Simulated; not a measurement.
# SiO2 (I2_12_12_1): converging the G0W0 gap

How do accuracy and time trade against each other in G0W0 on SiO2 (I2_12_12_1)?

Program: an electronic-structure code. Level of theory: G0W0 on LDA, plane waves, PAW; PAW set soft_1. Results are calculated unless marked as measured.

## 1. The structure

Symmetry: I2_12_12_1, No. 24, orthorhombic system. The conventional cell has a = 4.115 Å, b = 4.420 Å, c = 15.572 Å, α = 90.00°, β = 90.00°, γ = 90.00°. Si has 4 O at 1.62 to 1.63 Å nearest. Nearest to Si lie 4 O at 1.62 to 1.64 Å. O has 2 Si at 1.62 to 1.63 Å nearest. Nearest to O lie 2 Si at 1.62 Å. Nearest to O lie 2 Si at 1.64 Å. Farther neighbours and most contacts between anions are not listed.

Geometry: measured cell, ions relaxed with LDA. The runs that relaxed it are not among those shown.

## 2. 127 empty bands, screening to 54 eV

G0W0 replaces the xc potential by the self-energy, built once from these orbitals. Only a window of levels is corrected, while the sums run over the empty bands that the input names. This step takes PAW set soft_1 files.

input.yaml reads:

```yaml
crystal:
  lattice:
    - [-2.0577, 2.21005, 7.7862]
    - [2.0577, -2.21005, 7.7862]
    - [2.0577, 2.21005, -7.7862]
  atoms:
    - { symbol: Si, position: [0.5607868973, 0.8107868973, 0.75] }
    - { symbol: Si, position: [0.9392131027, 0.6892131027, 0.25] }
    - { symbol: Si, position: [0.8127622467, 0.0627622467, 0.75] }
    - { symbol: Si, position: [0.6872377533, 0.4372377533, 0.25] }
    - { symbol: O, position: [0.7002343136, 0.367965519, 0.8113341253] }
    - { symbol: O, position: [0.0566313938, 0.8889001883, 0.6886658747] }
    - { symbol: O, position: [0.7997656864, 0.6110998117, 0.6677312054] }
    - { symbol: O, position: [0.4433686062, 0.132034481, 0.8322687946] }
    - { symbol: O, position: [0.25, 0.5792044113, 0.3292044113] }
    - { symbol: O, position: [0.75, 0.9207955887, 0.1707955887] }
    - { symbol: O, position: [0.5629544324, 0.75, 0.3129544324] }
    - { symbol: O, position: [0.9370455676, 0.25, 0.1870455676] }
kpoints:
  mp_grid: { grid: [6, 6, 6] }
hamiltonian:
  xc: lda
  pseudopotentials: { kind: paw, paw: { folder: soft_1 }, xc_functional: pbe }
scf:
  occupations: { method: fixed }
gw:
  n_empty_bands: 127
  ecut_chi: 54
  qp_bands: [v4, c4]
  qp_kpoints: band_edges
  screening: { model: contour_deformation }
```

The run is started by

```
> dft run input.yaml --threads 3 --pin off --max-ram 92160MiB --backend cuda --events-out ev --progress --plain --runs-dir out --devices 1 --max-vram 13GiB
```

Numbers of over 12 decimals in the logs are rounded to 6 here.

Log:

```text
GPUs: using 1 of 1 available (devices: 1).
Engine: dft, x86_64-unknown-linux-gnu
Pseudopotentials: kind: paw
Pseudopotential: Si, paw, valence charge 4, recommended cutoff 420 eV (normal), soft_1/Si.paw
Pseudopotential: O, paw, valence charge 6, recommended cutoff 420 eV (normal), soft_1/O.paw
Functional definition: SPW92
  exchange = slater_x
  correlation = pw_c
device memory: the entry about to start is reckoned to put 4.9 GiB on a device that reports 47.8 GiB free (of which the cap on the GPU budget leaves the run 13.0 GiB)
GPU FFT provider: cuFFT
GPU libraries: cuBLAS 13.8.2, cuFFT 12.4.0, cuSOLVER 12.3.4
Crystal: 12 atoms, lattice volume = 141.635 Å³
Basis set: ecut = 420 eV, 2739 PW (Γ)
Bands: 44, of which v1, the nominal top of the filled ones, is band 32 counted from 1 (31 counted from 0)
Symmetry: 4 space group operations
Space group: I212121 (ITA 24), of the structure as read, at distance tolerance 5.2e-5 Å
k-points: 46 of 216 (time reversal used)
Non-local potential: Si, projectors of the file, l = 0: 2, l = 1: 2, l = 2: 1
Non-local potential: O, projectors of the file, l = 0: 2, l = 1: 2, l = 2: 1
PAW form: soft (Blöchl's): semilocal exchange-correlation on the pseudo side does not see the compensation charge
PAW frozen core: Si, regenerated for the run's functional, and the local potential with it (the file was generated under x = pbe(κ = 0.804, μ = 0.219515), c = pbe(β = 0.066725))
PAW frozen core: O, regenerated for the run's functional, and the local potential with it (the file was generated under x = pbe(κ = 0.804, μ = 0.219515), c = pbe(β = 0.066725))
PAW one-centre angular grid: Si, 110 points (default); XC on 64 Gauss nodes
PAW one-centre angular grid: O, 110 points (default); XC on 64 Gauss nodes
Initial density: superposition of atomic densities (chi_scale 0.1, normalization cell, long waves kept (reshape's long-wave potential 0.04 eV rms))
Initial wavefunctions: pseudopotential atomic-orbital guess
GPU buffer pool allocated for 216000 grid points (all kernels)
GPU transforms: local potential and band sums: pruned to the plane-wave sphere, on 60×60×60
Functional: x = slater, c = lda
SCF iter   1: F=—  HF=-6894.860999 eV  |F-HF|=—  |Δ(HF+E_count)|=         —  Δρ=1.24e-1  dr2=1.94e1  ethr=3.10e-3  ⟨swp⟩=5.0  Hψ=8569  notcnv=0  defer=376
preconditioner: auto → Resta (q_TF=auto, 2.390 Å⁻¹)  ε∞=3.0  [insulator: Δε(μ)=6.768 eV  Ē_g=17.629 eV  n_scr=32 (ndim 8)  ℏωp=25.0 eV  f_vac=0.007  ε∞_Penn≈3.0]
SCF iter   2: F=—  HF=-6889.413404 eV  |F-HF|=—  |Δ(HF+E_count)|=    5.45e0  Δρ=4.31e-2  dr2=1.26e0  ethr=3.10e-3  ⟨swp⟩=3.2  Hψ=4467  notcnv=0  defer=389
SCF iter   3: F=—  HF=-6889.122657 eV  |F-HF|=—  |Δ(HF+E_count)|=   2.91e-1  Δρ=2.03e-2  dr2=3.35e-1  ethr=1.97e-3  ⟨swp⟩=2.0  Hψ=1932  notcnv=0  defer=458
SCF iter   4: F=—  HF=-6889.044727 eV  |F-HF|=—  |Δ(HF+E_count)|=   7.79e-2  Δρ=1.85e-3  dr2=4.27e-3  ethr=5.24e-4  ⟨swp⟩=3.0  Hψ=3047  notcnv=0  defer=459
SCF iter   5: F=—  HF=-6889.045871 eV  |F-HF|=—  |Δ(HF+E_count)|=   1.14e-3  Δρ=1.05e-3  dr2=1.05e-3  ethr=6.66e-6  ⟨swp⟩=2.6  Hψ=3261  notcnv=0  defer=460
SCF iter   6: F=—  HF=-6889.045705 eV  |F-HF|=—  |Δ(HF+E_count)|=   1.65e-4  Δρ=3.78e-4  dr2=1.45e-4  ethr=1.64e-6  ⟨swp⟩=2.0  Hψ=3295  notcnv=0  defer=460
SCF iter   7: F=—  HF=-6889.045684 eV  |F-HF|=—  |Δ(HF+E_count)|=   2.12e-5  Δρ=6.19e-5  dr2=4.16e-6  ethr=2.26e-7  ⟨swp⟩=2.1  Hψ=3299  notcnv=0  defer=403
SCF iter   8: F=—  HF=-6889.045685 eV  |F-HF|=—  |Δ(HF+E_count)|=   2.83e-7  Δρ=2.82e-5  dr2=7.99e-7  ethr=6.50e-9  ⟨swp⟩=2.0  Hψ=3130  notcnv=0  defer=273
SCF iter   9: F=-6889.045684 eV  HF=-6889.045684 eV  |F-HF|=2.27e-8  |Δ(HF+E_count)|=   1.23e-7  Δρ=6.91e-6  dr2=5.76e-8  ethr=1.56e-10  ⟨swp⟩=15.5  Hψ=12126  notcnv=0
SCF 1 converged in 9 iterations: F = -6889.045684 eV  dr2 = 5.76e-8
  greatest PAW one-centre occupation: 0.858 electrons in one spin orbital (limit 2), on the O atom at site 7 (counted from 0), in its partial waves of l = 0
device memory: the entry about to start is reckoned to put 5.4 GiB (of the 5.8 GiB reckoned in all, the device holds 0.4 GiB already) on a device that reports 51.5 GiB free (of which the cap on the GPU budget leaves the run 12.6 GiB)
NSCF: frozen V_eff on 46 k-points, pencils in batches of 32, up to order 176
the band table was solved once the SCF had ended and its energy, with any forces and stress, was formed, with the checks that follow a solve (9034 applications of the Hamiltonian). They found nothing against the state; the energy, forces and stress were not computed again (output.eigenvalues in the input reference)
device memory: the entry about to start is reckoned to put 4.6 GiB on a device that reports 55.5 GiB free (of which the cap on the GPU budget leaves the run 13.0 GiB)
NSCF: frozen V_eff on 46 k-points
G₀W₀ screening: q 1/46
[... further progress lines ...]
device memory: the entry about to start is reckoned to put 1.3 GiB on a device that reports 52.9 GiB free (of which the cap on the GPU budget leaves the run 13.0 GiB)
NSCF: frozen V_eff on 1 k-points
device memory: the entry about to start is reckoned to put 1.3 GiB on a device that reports 53.4 GiB free (of which the cap on the GPU budget leaves the run 13.0 GiB)
NSCF: frozen V_eff on 1 k-points
device memory: the entry about to start is reckoned to put 1.3 GiB on a device that reports 53.4 GiB free (of which the cap on the GPU budget leaves the run 13.0 GiB)
NSCF: frozen V_eff on 1 k-points
device memory: the entry about to start is reckoned to put 1.3 GiB on a device that reports 53.4 GiB free (of which the cap on the GPU budget leaves the run 13.0 GiB)
NSCF: frozen V_eff on 1 k-points
SCF converged after 9 iterations
Free energy (F): -6889.045684 eV
Harris-Foulkes:  -6889.045684 eV  (|F-HF|=2.27e-8)
Internal energy: -6889.045684 eV  (E = F + TS)
E sigma→0 (E₀):  -6889.045684 eV
Fermi energy:    2.735113 eV
--- Per-component energies (eV) ---
  E_band       = -249.470643
  E_kinetic    = 1546.561792
  E_local      = -3756.006044  (includes V_loc(G=0)·N_el)
  E_nonlocal   = 527.851534
  E_hartree    = 1364.680737
  E_xc         = -792.099635
  E_vxc        = -923.043811  (∫ρ·V_xc dr)
  E_paw        = -3162.526848  (= ΣΔE_a)
  E_vpaw       = -374.213708  (= ΣTr[D̂ρ^β])
  E_aug_tail   = 0.006751  (compensation charges beyond the density's cutoff)
  E_ewald      = -2618.626666
  E_core_change = 1.112695  (= ΣΔE_core)
  E_smearing   = -0.000000  (= −TS)
  E_closure    = -0.000000  (closes the sum)
  Σ components = -6889.045684   (vs F -6889.045684, Δ=0.00e0)
--- Band table (eV; the first three rows and the last of 46) ---
  k-point 0: bands = [... 28 lower, 2.3663, 2.5432, 2.5802, 2.6885, 8.1358, 10.2741, 10.3624, 11.1313, ... 8 higher]
  k-point 1: bands = [... 28 lower, 2.2810, 2.4844, 2.5789, 2.6584, 8.9392, 10.5445, 10.8613, 11.3079, ... 8 higher]
  k-point 2: bands = [... 28 lower, 2.3782, 2.4088, 2.6387, 2.7139, 10.5106, 10.9491, 11.3642, 11.9333, ... 8 higher]
  k-point 45: bands = [... 28 lower, 2.3862, 2.5371, 2.5579, 2.7086, 8.9631, 9.6903, 10.1046, 10.5727, ... 8 higher]
--- G₀W₀: contour deformation, 5 samples at zero and on the imaginary axis and 3 off it, 216 q-points, 127 empty bands' worth ---
  eigenvalues of the whole cell's RPA ε∞ on this k-mesh (on a slab, of 1 + 4πα/V) = 2.3417, 2.6164, 2.6793; static W/v taken at q = 0 is 0.401480
  gw.qp_kpoints: band_edges: 46 of 46 stored k-points solved, in 1 pass; an edge of the gap read off the rows below is read off those points alone
    ik  band        ε_KS         Σx   Σc(E_QP)       V_xc       Z   E_QP_lin       E_QP  E_QP is
     0    29      2.3663   -26.2373     4.6353   -20.3507  0.8074     1.1005     1.1150  root
     0    30      2.5432   -26.4010     4.6095   -20.5535  0.8100     1.2917     1.3052  root
     0    31      2.5802   -26.5487     4.6681   -20.6773  0.8070     1.3637     1.3770  root
     0    32      2.6885   -26.5618     4.6090   -20.7644  0.8091     1.4876     1.5001  root
     0    33      8.1358    -8.9642    -3.5250   -14.1852  0.8626     9.8481     9.8317  root
     0    34     10.2741    -6.1751    -3.5971   -11.7260  0.8618    12.2518    12.2279  root
     0    35     10.3624    -8.2888    -3.6778   -14.1782  0.8489    12.6089    12.5740  root
     0    36     11.1313    -8.3427    -3.6636   -14.0630  0.8529    13.2176    13.1879  root
     1    29      2.2810   -26.2574     4.6355   -20.3830  0.8071     1.0279     1.0421  root
     1    30      2.4844   -26.3825     4.6102   -20.5386  0.8099     1.2371     1.2506  root
     1    31      2.5789   -26.4381     4.6546   -20.5645  0.8076     1.3463     1.3599  root
     1    32      2.6584   -26.5454     4.6248   -20.7245  0.8087     1.4495     1.4623  root
     1    33      8.9392    -9.5742    -3.5222   -14.9572  0.8571    10.8211    10.8000  root
     1    34     10.5445    -8.3580    -3.7584   -14.3567  0.8483    12.8213    12.7847  root
     1    35     10.8613    -6.6628    -3.6677   -12.3905  0.8575    12.9498    12.9213  root
     1    36     11.3079    -7.6291    -3.7795   -13.5298  0.8533    13.4616    13.4292  root
     2    29      2.3782   -26.3110     4.6001   -20.5032  0.8082     1.1573     1.1705  root
     2    30      2.4088   -26.4697     4.6302   -20.6135  0.8091     1.1694     1.1828  root
     2    31      2.6387   -26.6347     4.6489   -20.7901  0.8084     1.4303     1.4431  root
     2    32      2.7139   -26.6855     4.6495   -20.8505  0.8083     1.5158     1.5284  root
     2    33     10.5106    -9.8161    -3.7006   -15.6891  0.8477    12.7171    12.6829  root
     2    34     10.9491    -9.0162    -3.9622   -15.2988  0.8475    13.3101    13.2695  root
     2    35     11.3642    -8.2860    -3.9443   -14.4543  0.8519    13.6247    13.5883  root
     2    36     11.9333    -7.6063    -3.9266   -13.8213  0.8484    14.2628    14.2217  root
[...]
45    29      2.3862   -26.3611     4.6309   -20.4950  0.8083     1.1371     1.1509  root
    45    30      2.5371   -26.4148     4.6578   -20.5168  0.8078     1.2828     1.2969  root
    45    31      2.5579   -26.3021     4.5961   -20.4871  0.8086     1.3256     1.3390  root
    45    32      2.7086   -26.6624     4.6214   -20.8635  0.8093     1.5189     1.5311  root
    45    33      8.9631    -9.3740    -3.4754   -14.7124  0.8563    10.8476    10.8261  root
    45    34      9.6903    -9.4955    -3.5375   -14.9203  0.8568    11.5996    11.5775  root
    45    35     10.1046    -8.3680    -3.5831   -14.1147  0.8510    12.3000    12.2683  root
    45    36     10.5727    -7.1905    -3.5784   -12.8433  0.8574    12.6748    12.6471  root
```

The job ended after 2.5 min (1 × NVIDIA H100 80GB HBM3 (shared by 6 runs) with 3 threads of AMD EPYC 7R13 (Zen 3), shared host; peak memory 1.6 GiB; 4.4 min of CPU time).

In the SCF lines HF is the Harris–Foulkes energy and dr2 the Hartree energy of the density residual, in eV; the loop may stop once dr2 is under the threshold and the program's other checks hold. Hψ counts applications of the Hamiltonian.

Numbers from this step:

```
bands summed                                 : 159
RPA ε∞ on this mesh (eigenvalues)            : 2.342, 2.616, 2.679
plane waves in the screening matrix          : 125
q-points in the mesh                         : 216
G0W0 gap on the mesh                         : 8.265 eV
k of the valence top                         : 0, 0, -0.5
k of the conduction bottom                   : 0, 0, 0
starting gap on the mesh                     : 5.401 eV
Z at the valence top                         : 0.8084
Z at the conduction bottom                   : 0.8626
least direct G0W0 gap on the computed points : 8.332 eV
```

The gap on the mesh goes from 5.40 eV to 8.27 eV, a correction of +2.86 eV. Between the two edge states, bare exchange in place of the xc potential would open the gap by 11.03 eV, and correlation takes back 8.17 eV.

## 3. 360 empty bands, screening to 108 eV

Bands and screening cutoff are moved together, since each hides the error of the other.

input.yaml, as its differences from that of step 2:

```diff
@@ -26,4 +26,4 @@
 gw:
-  n_empty_bands: 127
-  ecut_chi: 54
+  n_empty_bands: 360
+  ecut_chi: 108
   qp_bands: [v4, c4]
```

Log:

```text
GPUs: using 1 of 1 available (devices: 1).
[...]
GPU FFT provider: cuFFT
GPU libraries: cuBLAS 13.8.2, cuFFT 12.4.0, cuSOLVER 12.3.4
Crystal: 12 atoms, lattice volume = 141.635 Å³
Basis set: ecut = 420 eV, 2739 PW (Γ)
Bands: 44, of which v1, the nominal top of the filled ones, is band 32 counted from 1 (31 counted from 0)
Symmetry: 4 space group operations
[...]
k-points: 46 of 216 (time reversal used)
[...]
GPU buffer pool allocated for 216000 grid points (all kernels)
[...]
SCF iter   1: F=—  HF=-6894.860999 eV  |F-HF|=—  |Δ(HF+E_count)|=         —  Δρ=1.24e-1  dr2=1.94e1  ethr=3.10e-3  ⟨swp⟩=5.0  Hψ=8569  notcnv=0  defer=376
[...]
SCF iter   9: F=-6889.045684 eV  HF=-6889.045684 eV  |F-HF|=2.27e-8  |Δ(HF+E_count)|=   1.23e-7  Δρ=6.91e-6  dr2=5.76e-8  ethr=1.56e-10  ⟨swp⟩=15.5  Hψ=12126  notcnv=0
SCF 1 converged in 9 iterations: F = -6889.045684 eV  dr2 = 5.76e-8
[...]
NSCF: frozen V_eff on 46 k-points, pencils in batches of 32, up to order 176
[...]
NSCF: frozen V_eff on 46 k-points
G₀W₀ screening: q 1/46
[... further progress lines ...]
[...]
SCF converged after 9 iterations
Free energy (F): -6889.045684 eV
[...]
Internal energy: -6889.045684 eV  (E = F + TS)
E sigma→0 (E₀):  -6889.045684 eV
Fermi energy:    2.735113 eV
[...]
--- Band table (eV; the first three rows and the last of 46) ---
  k-point 0: bands = [... 28 lower, 2.3663, 2.5432, 2.5802, 2.6885, 8.1358, 10.2741, 10.3624, 11.1313, ... 8 higher]
  k-point 1: bands = [... 28 lower, 2.2810, 2.4844, 2.5789, 2.6584, 8.9392, 10.5445, 10.8613, 11.3079, ... 8 higher]
  k-point 2: bands = [... 28 lower, 2.3782, 2.4088, 2.6387, 2.7139, 10.5106, 10.9491, 11.3642, 11.9333, ... 8 higher]
  k-point 45: bands = [... 28 lower, 2.3862, 2.5371, 2.5579, 2.7086, 8.9631, 9.6903, 10.1046, 10.5727, ... 8 higher]
[...]
0    29      2.3663   -26.2373     4.4338   -20.3507  0.7996     0.8942     0.9135  root
     0    30      2.5432   -26.4010     4.4030   -20.5535  0.8017     1.0805     1.0988  root
     0    31      2.5802   -26.5487     4.4632   -20.6773  0.7991     1.1542     1.1721  root
     0    32      2.6885   -26.5618     4.3983   -20.7644  0.8007     1.2723     1.2894  root
     0    33      8.1358    -8.9642    -3.6342   -14.1852  0.8570     9.7361     9.7225  root
     0    34     10.2741    -6.1751    -3.8556   -11.7260  0.8582    11.9868    11.9694  root
     0    35     10.3624    -8.2888    -3.9492   -14.1782  0.8435    12.3285    12.3026  root
     0    36     11.1313    -8.3427    -3.8913   -14.0630  0.8477    12.9827    12.9602  root
[...]
45    33      8.9631    -9.3740    -3.6362   -14.7124  0.8505    10.6824    10.6653  root
    45    34      9.6903    -9.4955    -3.6978   -14.9203  0.8509    11.4348    11.4172  root
    45    35     10.1046    -8.3680    -3.8434   -14.1147  0.8456    12.0316    12.0079  root
    45    36     10.5727    -7.1905    -3.8445   -12.8433  0.8529    12.4013    12.3810  root
```

It took 5.6 min on 1 × NVIDIA H100 80GB HBM3 (shared by 6 runs) with 3 threads; peak memory 3.2 GiB.

This step gave:

```
bands summed                                 : 392
RPA ε∞ on this mesh (eigenvalues)            : 2.333, 2.598, 2.659
plane waves in the screening matrix          : 357
q-points in the mesh                         : 216
G0W0 gap on the mesh                         : 8.371 eV
k of the valence top                         : 0, 0, -0.5
k of the conduction bottom                   : 0, 0, 0
starting gap on the mesh                     : 5.401 eV
Z at the valence top                         : 0.8000
Z at the conduction bottom                   : 0.8570
least direct G0W0 gap on the computed points : 8.433 eV
```

Against the run with 6×6×6 mesh, 127 empty bands, screening to 54 eV, PAW set soft_1 files, the gap moves by +0.11 eV.

[end of part 1 of 2]

[Paths, hosts, dates, memory and timing lines, banners, echoed tables and standing remarks are left out of the program output.]

[Logs are printed without paths, hosts, clocks, repeated set-up lines and the standing remarks that a program may print on its own settings, such as how far it seeks lower states.]

[Runs of the session that timed out or met a known fault of the program may be left out.]

[Cells called generated may have been cut or substituted from an entry of the Crystallography Open Database or the Materials Project.]

[Hosts, paths, dates, database ids (printed as entryN), source tags and the programs' standing remarks are cut or masked in the printed files.]
